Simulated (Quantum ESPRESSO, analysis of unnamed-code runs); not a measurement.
# MgF2 (P4_2/mnm), nudged elastic band: F_i by the interstitialcy path (q = −1) (Quantum ESPRESSO)

Wanted: path and barrier of a jump of F in MgF2 (P4_2/mnm) at charge −1. The case: F_i by the interstitialcy path, in a cell of 72 host atoms with 1 F put in.

Program: Quantum ESPRESSO 7.5. Level of theory: Quantum ESPRESSO plane-wave DFT, PBEsol, GBRV 1.5 PBEsol potentials; nudged elastic band between two relaxed defect structures at fixed charge in a uniform background. Results are calculated unless marked as measured.

### Step 1. Starting point

The cell holds 73 atoms: 24 Mg and 49 F. Its edges and angles: a = 9.195 Å, b = 9.195 Å, c = 9.131 Å, α = 90.0°, β = 90.0°, γ = 90.0°. It derives from MgF2 (space group P4_2/mnm). Nearest the centre at fractional (0.194, 0.421, 0.169): F73 at 0.89 Å, F6 at 0.89 Å, Mg1 at 1.63 Å, F9 at 2.15 Å, F3 at 2.20 Å, Mg26 at 2.41 Å, Mg20 at 2.47 Å, F22 at 2.49 Å. The cell carries charge −1.

The cell's shortest repeat is 9.1 Å.

### Step 2. Relaxation of the start point, charge −1

The ends come first: from an unrelaxed start the top is counted from too high an energy, and the barrier comes out too low. Small random displacements break the symmetry of the ideal sites, so that the defect can distort if it gains by it. The charge of −1 is set by the electron count, and a uniform background keeps the cell neutral.

Contents of pw.in:

```
&CONTROL
  calculation = 'relax'
  prefix = 'pwscf'
  outdir = './tmp'
  pseudo_dir = './pseudo'
  tprnfor = .true.
  disk_io = 'low'
  nstep = 70
  forc_conv_thr = 0.0012
  etot_conv_thr = 0.0001
/
&SYSTEM
  ibrav = 0
  nat = 73
  ntyp = 2
  ecutwfc = 36
  ecutrho = 288
  nbnd = 296
  occupations = 'fixed'
  tot_charge = -1
  nosym = .true.
/
&ELECTRONS
  conv_thr = 7d-08
  electron_maxstep = 100
  mixing_beta = 0.5
/
&IONS
  ion_dynamics = 'bfgs'
/
ATOMIC_SPECIES
Mg    24.3050 mg_pbesol_v1.4.uspp.F.UPF
F     18.9984 f_pbesol_v1.4.uspp.F.UPF
CELL_PARAMETERS angstrom
   9.1949209707    0.0000000000    0.0000000000
   0.0000000000    9.1949209707    0.0000000000
   0.0000000000    0.0000000000    9.1306547926
ATOMIC_POSITIONS crystal
Mg     0.2500098987    0.2524039264    0.1644452254
Mg     0.0000000000    0.0000000000    0.0000000000
F      0.3486812712    0.3516038964   -0.0011317025
F      0.3991220454    0.1003865612    0.1680185953
F      0.1518231518    0.1482156957   -0.0001025864
F      0.0999787726    0.3986821414    0.1657156894
Mg     0.2478932736    0.2485710758    0.4979448271
Mg     0.0000000000    0.0000000000    0.3333333333
F      0.3487462135    0.3483027503    0.3300630260
F      0.4014560471    0.0985439529    0.5000000000
F      0.1487977924    0.1506260620    0.3316214191
F      0.0968516922    0.4036756742    0.4982985727
Mg     0.2498999071    0.2527219111    0.8315245279
Mg     0.0000000000    0.0000000000    0.6666666667
F      0.3485439529    0.3485439529    0.6666666667
F      0.4014560471    0.0985439529    0.8333333333
F      0.1514560471    0.1514560471    0.6666666667
F      0.0956081658    0.4016384583    0.8347549710
Mg     0.2491344851    0.7531309586    0.1663595563
Mg     0.0012629979    0.5027229040   -0.0012879274
F      0.3485439529    0.8485439529    0.0000000000
F      0.3985556539    0.5971286816    0.1661839735
F      0.1529464554    0.6533551537   -0.0022102368
F      0.0985439529    0.9014560471    0.1666666667
Mg     0.2500000000    0.7500000000    0.5000000000
Mg     0.0026541529    0.4987402531    0.3319043564
F      0.3485439529    0.8485439529    0.3333333333
F      0.3993951074    0.6009368134    0.4991746174
F      0.1508871591    0.6482435273    0.3332998762
F      0.0985439529    0.9014560471    0.5000000000
Mg     0.2500000000    0.7500000000    0.8333333333
Mg     0.0000000000    0.5000000000    0.6666666667
F      0.3485439529    0.8485439529    0.6666666667
F      0.3984995922    0.5981016793    0.8320169260
F      0.1514560471    0.6514560471    0.6666666667
F      0.0985439529    0.9014560471    0.8333333333
Mg     0.7500000000    0.2500000000    0.1666666667
Mg     0.5000000000    0.0000000000    0.0000000000
F      0.8486499067    0.3453777128    0.0007856953
F      0.9014560471    0.0985439529    0.1666666667
F      0.6514560471    0.1514560471    0.0000000000
F      0.5957397649    0.3998679179    0.1671795609
Mg     0.7500000000    0.2500000000    0.5000000000
Mg     0.5000000000    0.0000000000    0.3333333333
F      0.8487592156    0.3460176443    0.3354011852
F      0.9014560471    0.0985439529    0.5000000000
F      0.6514560471    0.1514560471    0.3333333333
F      0.5985439529    0.4014560471    0.5000000000
Mg     0.7500000000    0.2500000000    0.8333333333
Mg     0.5000000000    0.0000000000    0.6666666667
F      0.8485439529    0.3485439529    0.6666666667
F      0.9014560471    0.0985439529    0.8333333333
F      0.6514560471    0.1514560471    0.6666666667
F      0.5985439529    0.4014560471    0.8333333333
Mg     0.7500000000    0.7500000000    0.1666666667
Mg     0.4989741286    0.4971417259    0.0012012401
F      0.8485439529    0.8485439529    0.0000000000
F      0.9035175090    0.5960994066    0.1660143507
F      0.6514560471    0.6514560471    0.0000000000
F      0.5985439529    0.9014560471    0.1666666667
Mg     0.7500000000    0.7500000000    0.5000000000
Mg     0.4970900436    0.4985401070    0.3335490534
F      0.8485439529    0.8485439529    0.3333333333
F      0.9014560471    0.5985439529    0.5000000000
F      0.6514560471    0.6514560471    0.3333333333
F      0.5985439529    0.9014560471    0.5000000000
Mg     0.7500000000    0.7500000000    0.8333333333
Mg     0.5000000000    0.5000000000    0.6666666667
F      0.8485439529    0.8485439529    0.6666666667
F      0.9014560471    0.5985439529    0.8333333333
F      0.6514560471    0.6514560471    0.6666666667
F      0.5985439529    0.9014560471    0.8333333333
F      0.2879447023    0.4404413566    0.1681496511
K_POINTS gamma
```

Launch:

```sh
$ OMP_NUM_THREADS=1 mpirun -n 4 pw.x -in pw.in > pw.out
```

What it wrote:

```text
[shortened: banners, details of potentials and solvers, and blank lines are left out]
     gamma-point specific algorithms are used
     one sub-group per band group will be used
     scalapack distributed-memory algorithm (size of sub-group:  2*  2 procs)
     bravais-lattice index     =            0
     lattice parameter (alat)  =      17.3759  a.u.
     unit-cell volume          =    5209.4818 (a.u.)^3
     number of atoms/cell      =           73
     number of atomic types    =            2
     number of electrons       =       584.00
     number of Kohn-Sham states=          296
     kinetic-energy cutoff     =      36.0000  Ry
     charge density cutoff     =     288.0000  Ry
     scf convergence threshold =      7.0E-08
     mixing beta               =       0.5000
     number of iterations used =            8  plain     mixing
     energy convergence thresh.=      1.0E-04
     force convergence thresh. =      1.2E-03
     Exchange-correlation= SLA  PW   PSX  PSC
                           (   1   4  10   8   0   0   0)
     nstep                     =           70
     crystal axes: (cart. coord. in units of alat)
               a(1) = (   1.000000   0.000000   0.000000 )
               a(2) = (   0.000000   1.000000   0.000000 )
               a(3) = (   0.000000   0.000000   0.993011 )
     PseudoPot. # 1 for Mg read from file:
     mg_pbesol_v1.4.uspp.F.UPF
     Pseudo is Ultrasoft, Zval = 10.0
[...]
PseudoPot. # 2 for F  read from file:
     f_pbesol_v1.4.uspp.F.UPF
     Pseudo is Ultrasoft, Zval =  7.0
     atomic species   valence    mass     pseudopotential
     Mg               10.00    24.30500     Mg( 1.00)
     F                 7.00    18.99840     F ( 1.00)
     No symmetry found
     site n.     atom                  positions (alat units)
         1        Mg     tau(   1) = (   0.2500099   0.2524039   0.1632959  )
         2        Mg     tau(   2) = (   0.0000000   0.0000000   0.0000000  )
         3        F      tau(   3) = (   0.3486813   0.3516039  -0.0011238  )
         4        F      tau(   4) = (   0.3991220   0.1003866   0.1668443  )
         5        F      tau(   5) = (   0.1518232   0.1482157  -0.0001019  )
         6        F      tau(   6) = (   0.0999788   0.3986821   0.1645575  )
         7        Mg     tau(   7) = (   0.2478933   0.2485711   0.4944645  )
         8        Mg     tau(   8) = (   0.0000000   0.0000000   0.3310036  )
[...]
number of k points=     1
                       cart. coord. in units 2pi/alat
        k(    1) = (   0.0000000   0.0000000   0.0000000), wk =   2.0000000
     Dense  grid:   214989 G-vectors     FFT dimensions: (  96,  96,  96)
     Smooth grid:    75957 G-vectors     FFT dimensions: (  72,  72,  72)
     starting charge     575.7945, renormalised to     584.0000
     Self-consistent Calculation
     iteration #  1     ecut=    36.00 Ry     beta= 0.50
     total energy              =   -5388.59220414 Ry
     estimated scf accuracy    <       4.97028554 Ry
     iteration #  2     ecut=    36.00 Ry     beta= 0.50
     total energy              =   -5388.77719794 Ry
     estimated scf accuracy    <       3.12375737 Ry
     iteration #  3     ecut=    36.00 Ry     beta= 0.50
     total energy              =   -5389.88666359 Ry
     estimated scf accuracy    <       1.04104752 Ry
[...]
[... 190 further cycles ...]
[...]
estimated scf accuracy    <       0.00000029 Ry
     iteration #  4     ecut=    36.00 Ry     beta= 0.50
     total energy              =   -5390.43482859 Ry
     estimated scf accuracy    <       0.00000004 Ry
     iteration #  5     ecut=    36.00 Ry     beta= 0.50
     total energy              =   -5390.43482859 Ry
     estimated scf accuracy    <          1.8E-09 Ry
     iteration #  6     ecut=    36.00 Ry     beta= 0.50
     End of self-consistent calculation
          k = 0.0000 0.0000 0.0000 (  9503 PWs)   bands (ev):
   -68.2081 -68.1757 -68.1613 -68.1187 -68.1185 -68.1075 -68.0982 -68.0924
   -68.0902 -68.0871 -68.0858 -68.0786 -68.0756 -68.0743 -68.0736 -68.0704
   -68.0691 -68.0691 -68.0674 -68.0632 -67.9609 -67.9587 -67.9311 -67.9284
   -35.2046 -35.1732 -35.1668 -35.1648 -35.1647 -35.1578 -35.1509 -35.1480
   -35.1330 -35.1133 -35.1079 -35.1051 -35.1033 -35.0992 -35.0978 -35.0972
   -35.0936 -35.0922 -35.0861 -35.0857 -35.0856 -35.0814 -35.0785 -35.0777
   -35.0768 -35.0760 -35.0751 -35.0742 -35.0719 -35.0713 -35.0676 -35.0666
   -35.0653 -35.0648 -35.0644 -35.0618 -35.0614 -35.0610 -35.0601 -35.0576
[...]
highest occupied, lowest unoccupied level (ev):     3.3906    9.4683
!    total energy              =   -5390.43482859 Ry
     estimated scf accuracy    <          1.8E-10 Ry
     The total energy is the sum of the following terms:
     one-electron contribution =   -3327.41826932 Ry
     hartree contribution      =    1863.87652813 Ry
     xc contribution           =    -857.74805718 Ry
     ewald contribution        =   -3069.14503023 Ry
     convergence has been achieved in   6 iterations
     Forces acting on atoms (cartesian axes, Ry/au):
     atom    1 type  1   force =    -0.00052466   -0.00009470    0.00013196
     atom    2 type  1   force =     0.00022364    0.00037533   -0.00004548
     atom    3 type  2   force =    -0.00062801    0.00016869   -0.00004217
     atom    4 type  2   force =    -0.00001990   -0.00006490   -0.00000893
     atom    5 type  2   force =    -0.00026163   -0.00016458   -0.00045465
     atom    6 type  2   force =     0.00003712   -0.00063886    0.00003340
     atom    7 type  1   force =    -0.00020359    0.00037302   -0.00090702
     atom    8 type  1   force =     0.00017097    0.00031138    0.00012936
[...]
Total force =     0.005159     Total SCF correction =     0.000036
     Energy error            =      5.6E-05 Ry
     Gradient error          =      1.3E-03 Ry/Bohr
     number of scf cycles    =  31
     number of bfgs steps    =  30
     energy             old  =   -5390.4347727573 Ry
     energy             new  =   -5390.4348285929 Ry
     CASE: energy            _new < energy            _old
     new trust radius        =       0.0125794030 bohr
     new conv_thr            =       0.0000000007 Ry
ATOMIC_POSITIONS (crystal)
Mg               0.2573385814        0.2700493459        0.1668620279
Mg               0.0011472317       -0.0038490189        0.0035173300
F                0.3647381323        0.3284533312       -0.0170215962
F                0.3965584097        0.1001978399        0.1664713570
F                0.1508334657        0.1516843884        0.0025730354
F                0.0763450840        0.3887598034        0.1662902600
Mg               0.2475908798        0.2423006919        0.5012397619
Mg               0.0009985139       -0.0040118691        0.3293933423
[...]
Self-consistent Calculation
     iteration #  1     ecut=    36.00 Ry     beta= 0.50
     total energy              =   -5390.43487047 Ry
     estimated scf accuracy    <       0.00003386 Ry
     iteration #  2     ecut=    36.00 Ry     beta= 0.50
     total energy              =   -5390.43487140 Ry
     estimated scf accuracy    <       0.00000448 Ry
     iteration #  3     ecut=    36.00 Ry     beta= 0.50
     total energy              =   -5390.43487186 Ry
     estimated scf accuracy    <       0.00000028 Ry
     iteration #  4     ecut=    36.00 Ry     beta= 0.50
     total energy              =   -5390.43487190 Ry
     estimated scf accuracy    <       0.00000004 Ry
     iteration #  5     ecut=    36.00 Ry     beta= 0.50
     total energy              =   -5390.43487190 Ry
     estimated scf accuracy    <          1.6E-09 Ry
     iteration #  6     ecut=    36.00 Ry     beta= 0.50
     End of self-consistent calculation
          k = 0.0000 0.0000 0.0000 (  9503 PWs)   bands (ev):
   -68.2032 -68.1716 -68.1619 -68.1201 -68.1201 -68.1081 -68.0971 -68.0887
   -68.0868 -68.0864 -68.0856 -68.0808 -68.0761 -68.0753 -68.0722 -68.0706
   -68.0696 -68.0690 -68.0684 -68.0631 -67.9608 -67.9586 -67.9344 -67.9321
   -35.1999 -35.1681 -35.1622 -35.1607 -35.1607 -35.1539 -35.1515 -35.1486
   -35.1334 -35.1145 -35.1093 -35.1067 -35.1042 -35.1002 -35.0979 -35.0959
   -35.0935 -35.0921 -35.0867 -35.0860 -35.0849 -35.0798 -35.0782 -35.0776
   -35.0772 -35.0748 -35.0740 -35.0732 -35.0711 -35.0710 -35.0683 -35.0668
   -35.0646 -35.0639 -35.0635 -35.0628 -35.0613 -35.0606 -35.0592 -35.0573
[...]
highest occupied, lowest unoccupied level (ev):     3.3978    9.4685
!    total energy              =   -5390.43487190 Ry
     estimated scf accuracy    <          1.6E-10 Ry
     The total energy is the sum of the following terms:
     one-electron contribution =   -3327.54904914 Ry
     hartree contribution      =    1863.94251719 Ry
     xc contribution           =    -857.74884275 Ry
     ewald contribution        =   -3069.07949721 Ry
     convergence has been achieved in   6 iterations
     Forces acting on atoms (cartesian axes, Ry/au):
     atom    1 type  1   force =    -0.00054207    0.00041258    0.00010825
     atom    2 type  1   force =     0.00005803    0.00039689   -0.00046645
     atom    3 type  2   force =    -0.00057110    0.00010575   -0.00025505
     atom    4 type  2   force =    -0.00008589   -0.00028799    0.00000687
     atom    5 type  2   force =    -0.00045833   -0.00053930   -0.00032309
     atom    6 type  2   force =     0.00004321   -0.00055375    0.00002452
     atom    7 type  1   force =    -0.00010939    0.00045470   -0.00079888
     atom    8 type  1   force =    -0.00005482    0.00030036    0.00048259
[...]
Total force =     0.004518     Total SCF correction =     0.000035
     Energy error            =      4.3E-05 Ry
     Gradient error          =      8.8E-04 Ry/Bohr
     bfgs converged in  32 scf cycles and  31 bfgs steps
     (criteria: energy <  1.0E-04 Ry, force <  1.2E-03 Ry/Bohr)
     End of BFGS Geometry Optimization
     Final energy             =   -5390.4348719042 Ry
Begin final coordinates
ATOMIC_POSITIONS (crystal)
Mg               0.2573385814        0.2700493459        0.1668620279
Mg               0.0011472317       -0.0038490189        0.0035173300
F                0.3647381323        0.3284533312       -0.0170215962
F                0.3965584097        0.1001978399        0.1664713570
F                0.1508334657        0.1516843884        0.0025730354
F                0.0763450840        0.3887598034        0.1662902600
Mg               0.2475908798        0.2423006919        0.5012397619
Mg               0.0009985139       -0.0040118691        0.3293933423
[...]
End final coordinates
   JOB DONE.
```

It took 14 min on 4 MPI ranks of Arm Neoverse V1, shared host; peak memory 1.4 GiB.

The steps of the relaxation (22 of 32):

```
step  energy less that of the first step (eV)
   0                                   0.0000
   1                                  -4.7674
   3                                  -7.1919
   4                                  -7.4110
   6                                  -7.6287
   7                                  -7.6936
   9                                  -7.7813
  10                                  -7.8187
  12                                  -7.8714
  13                                  -7.8892
  15                                  -7.9155
  16                                  -7.9244
  18                                  -7.9346
  19                                  -7.9376
  21                                  -7.9429
  22                                  -7.9449
  24                                  -7.9484
  25                                  -7.9502
  27                                  -7.9531
  28                                  -7.9541
  30                                  -7.9558
  31                                  -7.9564
```

The atoms that moved most (Å):

```
atom      dx      dy      dz  length
 F22   0.799   0.732  -0.020   1.084
 F73   0.279   0.581   0.008   0.644
  F9   0.160  -0.204   0.191   0.322
  F3   0.148  -0.213  -0.145   0.297
 F59   0.155  -0.163  -0.140   0.265
Mg19   0.146  -0.205   0.001   0.251
 F65   0.135  -0.153   0.128   0.241
  F6  -0.217  -0.091   0.005   0.236
```

Neighbours of F73 at the end:

```
atom  distance (Å)
Mg62         2.146
Mg19         2.147
Mg56         2.181
 F22         2.213
 Mg1         2.219
  F9         2.370
  F3         2.379
  F6         2.463
```

Numbers from this step:

| Property | Result |
| --- | --- |
| highest filled level | 3.398 eV |
| lowest empty level | 9.468 eV |
| r.m.s. move of the farther half of the atoms | 0.08836 Å |
| largest move from the ideal geometry of this structure, a common shift of the far atoms taken out | 1.077 Å |

The relaxation gained 7.956 eV and ended with a largest force component of 0.023 eV/Å.

[end of part 1 of 3]

[Logs are printed without paths, hosts, clocks, repeated set-up lines and the standing remarks that a program may print on its own settings, such as how far it seeks lower states.]

[Hosts, paths, dates, database ids (printed as entryN), source tags and the programs' standing remarks are cut or masked in the printed files.]
